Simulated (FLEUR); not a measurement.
# TbS: parallel and opposed starts

A self-consistent run ends on one state, which hangs on the start. Several orders of TbS are started in FLEUR and their energies compared.

Program: FLEUR MaX-R8.1. Level of theory: PBE with U = 6.7 eV, J = 0.7 eV on Tb f; all-electron FLAPW, Dirac cores, scalar-relativistic bands. Results are calculated unless marked as measured.

Report form: the programs' logs are mostly left out.

## 1. The structure

It takes space group Fm-3m (No. 225, cubic). Conventional cell: a = 5.516 Å, b = 5.516 Å, c = 5.516 Å, α = 90.00°, β = 90.00°, γ = 90.00°. Nearest to Tb lie 6 S at 2.76 Å. Nearest to S lie 6 Tb at 2.76 Å. Farther neighbours and most contacts between anions are not listed.

Coordinates:

```xyz
2
Lattice="0.0000 2.7580 2.7580 2.7580 0.0000 2.7580 2.7580 2.7580 0.0000" Properties=species:S:1:pos:R:3 pbc="T T T"
Tb    0.0000    0.0000    0.0000
S     2.7580    2.7580    2.7580
```

## 2. Start 1: ferro +

The parallel start comes first: it shows whether parallel moments hold. A Hubbard U acts on the open shell, since semilocal functionals spread its electrons too much.

The file n_mmp_mat seeds the f occupations with whole cubic orbitals by Hund's first rule, so that the U acts from the first pass. inpgen writes inp.xml from crystal.txt; cutoffs, mixing, functional, smearing and local orbitals are then set in the file. The k list default-1 (kpts.xml, not shown) is a Γ-centred 6×6×6 mesh; where the ranks do not divide the number of points, some are split in two of half the weight.

The input, inp.xml:

```
<?xml version="1.0" encoding="UTF-8" standalone="no"?>
<fleurInput fleurInputVersion="0.39">
   <comment>
      TbS
   </comment>
   <calculationSetup>
      <cutoffs Kmax="3.73" Gmax="11.2" GmaxXC="11.2" numbands="0"/>
      <scfLoop itmax="130" minDistance="0.0001" maxIterBroyd="15" imix="Anderson" alpha="0.05" precondParam="0.0" spinf="2.0" sdNocoIR="T"/>
      <coreElectrons ctail="T" frcor="F" kcrel="0" coretail_lmax="0"/>
      <xcFunctional name="pbe" relativisticCorrections="F"/>
      <magnetism jspins="2"/>
      <soc l_soc="F" theta="0.0" phi="0.0" spav="F"/>
      <expertModes spex="0" secvar="F"/>
      <geometryOptimization l_f="F" forcealpha="1.0" forcemix="BFGS" epsdisp="0.00001" epsforce="0.00001"/>
      <ldaU l_linMix="F" mixParam="0.05" spinf="1.0"/>
   </calculationSetup>
   <cell>
      <bzIntegration valenceElectrons="25.0" mode="hist" fermiSmearingEnergy="0.00110248">
         <kPointListSelection listName="default-1"/>
         <xi:include xmlns:xi="http://www.w3.org/2001/XInclude" href="kpts.xml"> </xi:include>
      </bzIntegration>
      <xi:include xmlns:xi="http://www.w3.org/2001/XInclude" href="sym.xml"> </xi:include>
      <bulkLattice scale="1.0">
         <bravaisMatrix>
            <row-1>    0.0000000000000000     5.2118646516467999     5.2118646516467999</row-1>
            <row-2>    5.2118646516467999     0.0000000000000000     5.2118646516467999</row-2>
            <row-3>    5.2118646516467999     5.2118646516467999     0.0000000000000000</row-3>
         </bravaisMatrix>
      </bulkLattice>
   </cell>
   <atomSpecies>
      <species name="Terbium (T6.001" element="Tb" atomicNumber="65">
         <mtSphere radius="2.8" gridPoints="925" logIncrement="0.014"/>
         <atomicCutoffs lmax="10" lnonsphr="8"/>
         <electronConfig flipSpins="F">
            <coreConfig>(1s1/2) (2s1/2) (2p1/2) (2p3/2) (3s1/2) (3p1/2) (3p3/2) (4s1/2) (3d3/2) (3d5/2) (4p1/2) (4p3/2) (4d3/2) (4d5/2)</coreConfig>
            <valenceConfig>(5s1/2) (5p1/2) (5p3/2) (6s1/2) (4f5/2) (4f7/2)</valenceConfig>
            <stateOccupation state="(4f5/2)" spinUp="3.0" spinDown="0.8571428571429"/>
            <stateOccupation state="(4f7/2)" spinUp="4.0" spinDown="1.1428571428571"/>
         </electronConfig>
         <energyParameters s="6" p="6" d="5" f="4"/>
         <ldaU l="3" U="6.7" J="0.7" l_amf="F"/>
         <lo type="SCLO" l="0" n="5" eDeriv="0"/>
         <lo type="SCLO" l="1" n="5" eDeriv="0"/>
      </species>
      <species name="Sulfur (S)" element="S" atomicNumber="16">
         <mtSphere radius="2.01" gridPoints="665" logIncrement="0.017"/>
         <atomicCutoffs lmax="8" lnonsphr="6"/>
         <electronConfig flipSpins="F">
            <coreConfig>(1s1/2) (2s1/2) (2p1/2) (2p3/2)</coreConfig>
            <valenceConfig>(3s1/2) (3p1/2) (3p3/2)</valenceConfig>
            <stateOccupation state="(3p1/2)" spinUp="0.666667" spinDown="0.666667"/>
            <stateOccupation state="(3p3/2)" spinUp="1.333333" spinDown="1.333333"/>
         </electronConfig>
         <energyParameters s="3" p="3" d="3" f="4"/>
      </species>
   </atomSpecies>
   <atomGroups>
      <atomGroup species="Terbium (T6.001">
         <relPos label="                   1">.0000000000 .0000000000 .0000000000</relPos>
         <force calculate="T" relaxXYZ="TTT"/>
      </atomGroup>
      <atomGroup species="Sulfur (S)">
         <relPos label="                   2">1.000/2.000 1.000/2.000 1.000/2.000</relPos>
         <force calculate="T" relaxXYZ="TTT"/>
      </atomGroup>
   </atomGroups>
   <output dos="F" band="F" slice="F">
      <bandDOS minEnergy="-.5*Htr" maxEnergy="0.5*Htr" sigma="0.015" storeEVData="T"/>
      <plotting iplot="0" polar="F">
         <plot TwoD="T" vec1="  1.0  0.0  0.0" vec2="  0.0  1.0  0.0" vec3="  0.0  0.0  1.0" zero="  0.0  0.0  0.0" file="plot"/>
      </plotting>
      <moessbauerParams electricFieldGradient="F" isomerShift="F" coreHyperfine="F" valenceHyperfine="F"/>
   </output>
</fleurInput>
```

The input, crystal.txt:

```
TbS
&input film=F cartesian=F /
0.00000000000  2.75800000000  2.75800000000
2.75800000000  0.00000000000  2.75800000000
2.75800000000  2.75800000000  0.00000000000
1.8897261246
1.0 1.0 1.0

2
65 0.00000000000  0.00000000000  0.00000000000 : 6.001
16 0.50000000000  0.50000000000  0.50000000000

&kpt div1=6 div2=6 div3=6 gamma=T /
```

On the command line:

```
$ OMP_NUM_THREADS=1 inpgen -f crystal.txt > inpgen.log  # inp.xml is then edited as shown
$ OMP_NUM_THREADS=1 mpirun -n 4 fleur_MPI > fleur.log
```

Wall time 14 s (4 MPI ranks of Intel Xeon Platinum 8375C at 2.90GHz (Ice Lake), shared host); peak memory 0.26 GiB; 54 s of CPU time.

Numbers from this step:

```yaml
free_energy: -329759.6055 eV
program_s_band_gap_on_this_mesh_in_a_metal_only_a_level_spacing: 0.04745 eV
magnetization: 6.033 μB
final_state: ferromagnetic
largest_moment: 6.024 μB
```

After 18 cycles the largest moment stands at 6.02 μB.

## 3. Order 2, typed as antiferro q=(0,0,1/2) +-

Another pattern of signs weighs the neighbour shells otherwise.

The cell is doubled to 4 atoms to hold this order. The mesh is halved along the doubled vector, so that both cells sample the same points. The k list default-1 (kpts.xml, not shown) is a Γ-centred 6×6×3 mesh.

Edit inp.xml of step 2 so:

```diff
@@ -17,3 +17,3 @@
    <cell>
-      <bzIntegration valenceElectrons="25.0" mode="hist" fermiSmearingEnergy="0.00110248">
+      <bzIntegration valenceElectrons="50.0" mode="hist" fermiSmearingEnergy="0.00110248">
          <kPointListSelection listName="default-1"/>
@@ -26,3 +26,3 @@
             <row-2>    5.2118646516467999     0.0000000000000000     5.2118646516467999</row-2>
-            <row-3>    5.2118646516467999     5.2118646516467999     0.0000000000000000</row-3>
+            <row-3>   10.4237293032935998    10.4237293032935998     0.0000000000000000</row-3>
          </bravaisMatrix>
@@ -39,2 +39,16 @@
             <stateOccupation state="(4f7/2)" spinUp="4.0" spinDown="1.1428571428571"/>
+         </electronConfig>
+         <energyParameters s="6" p="6" d="5" f="4"/>
+         <ldaU l="3" U="6.7" J="0.7" l_amf="F"/>
+         <lo type="SCLO" l="0" n="5" eDeriv="0"/>
+         <lo type="SCLO" l="1" n="5" eDeriv="0"/>
+      </species>
+      <species name="Terbium (T-6.001" element="Tb" atomicNumber="65">
+         <mtSphere radius="2.8" gridPoints="925" logIncrement="0.014"/>
+         <atomicCutoffs lmax="10" lnonsphr="8"/>
+         <electronConfig flipSpins="F">
+            <coreConfig>(1s1/2) (2s1/2) (2p1/2) (2p3/2) (3s1/2) (3p1/2) (3p3/2) (4s1/2) (3d3/2) (3d5/2) (4p1/2) (4p3/2) (4d3/2) (4d5/2)</coreConfig>
+            <valenceConfig>(5s1/2) (5p1/2) (5p3/2) (6s1/2) (4f5/2) (4f7/2)</valenceConfig>
+            <stateOccupation state="(4f5/2)" spinUp="0.8571428571429" spinDown="3.0"/>
+            <stateOccupation state="(4f7/2)" spinUp="1.1428571428571" spinDown="4.0"/>
          </electronConfig>
@@ -62,4 +76,9 @@
       </atomGroup>
+      <atomGroup species="Terbium (T-6.001">
+         <relPos label="                   2">.0000000000 .0000000000 1.000/2.000</relPos>
+         <force calculate="T" relaxXYZ="TTT"/>
+      </atomGroup>
       <atomGroup species="Sulfur (S)">
-         <relPos label="                   2">1.000/2.000 1.000/2.000 1.000/2.000</relPos>
+         <relPos label="                   3">1.000/2.000 1.000/2.000 1.000/4.000</relPos>
+         <relPos label="                   4">1.000/2.000 1.000/2.000 -1.000/4.000</relPos>
          <force calculate="T" relaxXYZ="TTT"/>
```

The input, crystal.txt:

```
TbS
&input film=F cartesian=F /
0.00000000000  2.75800000000  2.75800000000
2.75800000000  0.00000000000  2.75800000000
5.51600000000  5.51600000000  0.00000000000
1.8897261246
1.0 1.0 1.0

4
65 0.00000000000  0.00000000000  0.00000000000 : 6.001
65 0.00000000000  0.00000000000  0.50000000000 : -6.001
16 0.50000000000  0.50000000000  0.25000000000
16 0.50000000000  0.50000000000  0.75000000000

&kpt div1=6 div2=6 div3=3 gamma=T /
```

It took 70 s on 4 MPI ranks; peak memory 0.45 GiB; 4.6 min of CPU time.

Spin moment in the muffin-tin sphere by atom:

```tsv
atom	spin moment in the muffin-tin sphere (μB)
Tb1	6.09
Tb2	-6.09
S3	0.00
S4	0.00
```

Read from the output:

* free energy: -659519.2472 eV
* program's band gap on this mesh (in a metal only a level spacing): 2.23e-7 eV
* magnetization: 0 μB
* final state: antiferromagnetic

It lies 18.1 meV a seeded atom under the first start, and its largest moment is 6.09 μB against 6.02 μB.

## 4. Run 3 (antiferro q=(0,1/2,1/2) +-)

Reversing part of the moments tests the sign of the couplings between them.

This order needs a doubled cell of 4 atoms. The mesh is halved along the doubled vector, so that both cells sample the same points. The k list default-1 (kpts.xml, not shown) is a Γ-centred 6×3×6 mesh.

Edit inp.xml of step 3 so:

```diff
@@ -25,4 +25,4 @@
             <row-1>    0.0000000000000000     5.2118646516467999     5.2118646516467999</row-1>
-            <row-2>    5.2118646516467999     0.0000000000000000     5.2118646516467999</row-2>
-            <row-3>   10.4237293032935998    10.4237293032935998     0.0000000000000000</row-3>
+            <row-2>   10.4237293032935998     0.0000000000000000    10.4237293032935998</row-2>
+            <row-3>   10.4237293032935998     5.2118646516467999     5.2118646516467999</row-3>
          </bravaisMatrix>
@@ -77,3 +77,3 @@
       <atomGroup species="Terbium (T-6.001">
-         <relPos label="                   2">.0000000000 .0000000000 1.000/2.000</relPos>
+         <relPos label="                   2">.0000000000 1.000/2.000 .0000000000</relPos>
          <force calculate="T" relaxXYZ="TTT"/>
@@ -81,4 +81,7 @@
       <atomGroup species="Sulfur (S)">
-         <relPos label="                   3">1.000/2.000 1.000/2.000 1.000/4.000</relPos>
-         <relPos label="                   4">1.000/2.000 1.000/2.000 -1.000/4.000</relPos>
+         <relPos label="                   3">1.000/2.000 .0000000000 1.000/2.000</relPos>
+         <force calculate="T" relaxXYZ="TTT"/>
+      </atomGroup>
+      <atomGroup species="Sulfur (S)">
+         <relPos label="                   4">1.000/2.000 1.000/2.000 1.000/2.000</relPos>
          <force calculate="T" relaxXYZ="TTT"/>
```

The input, crystal.txt:

```
TbS
&input film=F cartesian=F /
0.00000000000  2.75800000000  2.75800000000
5.51600000000  0.00000000000  5.51600000000
5.51600000000  2.75800000000  2.75800000000
1.8897261246
1.0 1.0 1.0

4
65 0.00000000000  0.00000000000  0.00000000000 : 6.001
65 0.00000000000  0.50000000000  0.00000000000 : -6.001
16 0.50000000000  0.00000000000  0.50000000000
16 0.50000000000  0.50000000000  0.50000000000

&kpt div1=6 div2=3 div3=6 gamma=T /
```

Run time: 71 s. Hardware: 4 MPI ranks; peak memory 0.49 GiB.

Spin moment in the muffin-tin sphere by atom:

```tsv
atom	spin moment in the muffin-tin sphere (μB)
Tb1	6.05
Tb2	-6.05
S3	0.01
S4	-0.01
```

Numbers from this step:

| Property | Result |
| --- | --- |
| free energy | -659519.2233 eV |
| magnetization | 0 μB |
| final state | antiferromagnetic |

It lies 6.19 meV a seeded atom under the first start, and its largest moment is 6.05 μB against 6.02 μB.

## 5. A faulty input

A slip in the input shows what the program catches and what it lets pass.

Edit inp.xml of step 2 so:

```diff
@@ -6,4 +6,4 @@
    <calculationSetup>
-      <cutoffs Kmax="3.73" Gmax="11.2" GmaxXC="11.2" numbands="0"/>
-      <scfLoop itmax="130" minDistance="0.0001" maxIterBroyd="15" imix="Anderson" alpha="0.05" precondParam="0.0" spinf="2.0" sdNocoIR="T"/>
+      <cutoffs kmax="3.73" Gmax="11.2" GmaxXC="11.2" numbands="0"/>
+      <scfLoop itmax="75" minDistance="0.0001" maxIterBroyd="15" imix="Anderson" alpha="0.05" precondParam="0.0" spinf="2.0" sdNocoIR="T"/>
       <coreElectrons ctail="T" frcor="F" kcrel="0" coretail_lmax="0"/>
```

crystal.txt is that of step 2.

Elapsed: 2.7 s, on 4 MPI ranks; peak memory 0.19 GiB.

The program refused the input before any cycle.

The program's message: “XML document cannot be validated against Schema.”

The fault in the input: a misspelt attribute.

The schema is strict about names and their case: Kmax.

## 6. The states side by side

Free energies are divided by the number of seeded atoms, so that cells of unlike size compare. Wavevectors q in the names are fractions of the primitive cell's reciprocal vectors.

Orders:

```tsv
start	final state	typed order kept	energy over the lowest (meV a seeded atom)	largest sphere moment (μB)	net moment (μB a primitive cell)	mesh matched	CPU time (s)
ferro +	ferromagnetic	yes	18.14	6.024	6.033	yes	53.53
antiferro q=(0,0,1/2) +-	antiferromagnetic	yes	0	6.094	0	yes	277.6
antiferro q=(0,1/2,1/2) +-	antiferromagnetic	yes	11.95	6.047	0	yes	281.6
```

## 7. Spin–orbit coupling, moments along [001]

Spin–orbit coupling ties the spins to the lattice and lets orbital moments form.

A new self-consistent run of the start antiferro q=(0,0,1/2) +-, with the moments along z. Here n_mmp_mat seeds f states of whole m by Hund's three rules. The k list default-1 (kpts.xml, not shown) is a Γ-centred 6×6×3 mesh.

Edit inp.xml of step 2 so:

```diff
@@ -6,3 +6,3 @@
    <calculationSetup>
-      <cutoffs Kmax="3.73" Gmax="11.2" GmaxXC="11.2" numbands="0"/>
+      <cutoffs Kmax="3.73" Gmax="11.2" GmaxXC="11.2" numbands="130"/>
       <scfLoop itmax="130" minDistance="0.0001" maxIterBroyd="15" imix="Anderson" alpha="0.05" precondParam="0.0" spinf="2.0" sdNocoIR="T"/>
@@ -11,3 +11,3 @@
       <magnetism jspins="2"/>
-      <soc l_soc="F" theta="0.0" phi="0.0" spav="F"/>
+      <soc l_soc="T" theta="0.0" phi="0.0" spav="F"/>
       <expertModes spex="0" secvar="F"/>
@@ -17,3 +17,3 @@
    <cell>
-      <bzIntegration valenceElectrons="25.0" mode="hist" fermiSmearingEnergy="0.00110248">
+      <bzIntegration valenceElectrons="50.0" mode="hist" fermiSmearingEnergy="0.00110248">
          <kPointListSelection listName="default-1"/>
@@ -26,3 +26,3 @@
             <row-2>    5.2118646516467999     0.0000000000000000     5.2118646516467999</row-2>
-            <row-3>    5.2118646516467999     5.2118646516467999     0.0000000000000000</row-3>
+            <row-3>   10.4237293032935998    10.4237293032935998     0.0000000000000000</row-3>
          </bravaisMatrix>
@@ -39,2 +39,16 @@
             <stateOccupation state="(4f7/2)" spinUp="4.0" spinDown="1.1428571428571"/>
+         </electronConfig>
+         <energyParameters s="6" p="6" d="5" f="4"/>
+         <ldaU l="3" U="6.7" J="0.7" l_amf="F"/>
+         <lo type="SCLO" l="0" n="5" eDeriv="0"/>
+         <lo type="SCLO" l="1" n="5" eDeriv="0"/>
+      </species>
+      <species name="Terbium (T-6.001" element="Tb" atomicNumber="65">
+         <mtSphere radius="2.8" gridPoints="925" logIncrement="0.014"/>
+         <atomicCutoffs lmax="10" lnonsphr="8"/>
+         <electronConfig flipSpins="F">
+            <coreConfig>(1s1/2) (2s1/2) (2p1/2) (2p3/2) (3s1/2) (3p1/2) (3p3/2) (4s1/2) (3d3/2) (3d5/2) (4p1/2) (4p3/2) (4d3/2) (4d5/2)</coreConfig>
+            <valenceConfig>(5s1/2) (5p1/2) (5p3/2) (6s1/2) (4f5/2) (4f7/2)</valenceConfig>
+            <stateOccupation state="(4f5/2)" spinUp="0.8571428571429" spinDown="3.0"/>
+            <stateOccupation state="(4f7/2)" spinUp="1.1428571428571" spinDown="4.0"/>
          </electronConfig>
@@ -62,4 +76,9 @@
       </atomGroup>
+      <atomGroup species="Terbium (T-6.001">
+         <relPos label="                   2">.0000000000 .0000000000 1.000/2.000</relPos>
+         <force calculate="T" relaxXYZ="TTT"/>
+      </atomGroup>
       <atomGroup species="Sulfur (S)">
-         <relPos label="                   2">1.000/2.000 1.000/2.000 1.000/2.000</relPos>
+         <relPos label="                   3">1.000/2.000 1.000/2.000 1.000/4.000</relPos>
+         <relPos label="                   4">1.000/2.000 1.000/2.000 -1.000/4.000</relPos>
          <force calculate="T" relaxXYZ="TTT"/>
```

The input, crystal.txt:

```
TbS
&input film=F cartesian=F /
0.00000000000  2.75800000000  2.75800000000
2.75800000000  0.00000000000  2.75800000000
5.51600000000  5.51600000000  0.00000000000
1.8897261246
1.0 1.0 1.0

4
65 0.00000000000  0.00000000000  0.00000000000 : 6.001
65 0.00000000000  0.00000000000  0.50000000000 : -6.001
16 0.50000000000  0.50000000000  0.25000000000
16 0.50000000000  0.50000000000  0.75000000000

&soc 0.0000000 0.0000000 /
&kpt div1=6 div2=6 div3=3 gamma=T /
```

The job ended after 24 min (4 MPI ranks; peak memory 0.85 GiB).

The run was cut off at its time limit.

After 88 cycles the density distance stands at 0.0020 me/bohr³, above the threshold of 0.0001.

## 8. Results

| Item | Value |
| --- | --- |
| lowest state found | antiferromagnetic (typed antiferro q=(0,0,1/2) +-) |
| largest site spin moment | 6.09 μB |
| next finished state | antiferromagnetic, 12.0 meV a seeded atom higher |

In words: The lowest state found is antiferromagnetic, reached from the start antiferro q=(0,0,1/2) +-, with moments up to 6.09 μB. The next finished state costs 12 meV a seeded atom. The self-consistent run with spin–orbit coupling gave no result. Only 3 starts were tried; other patterns of signs, canted and longer-period orders were not. Open f shells have many stationary orbital fillings, so the state need not be the lowest, and spin-only moments miss the orbital part.

[Logs and program files are shortened in this print: banners, set-up blocks, solver, clock and traceback lines can be left out without a mark of their own.]

[Logs are printed without paths, hosts, clocks, repeated set-up lines and the standing remarks that a program may print on its own settings, such as how far it seeks lower states.]

[Hosts, paths, dates, database ids (printed as entryN), source tags and the programs' standing remarks are cut or masked in the printed files.]

[Where a cell is said to come from a database of computed structures, the database is the Materials Project.]
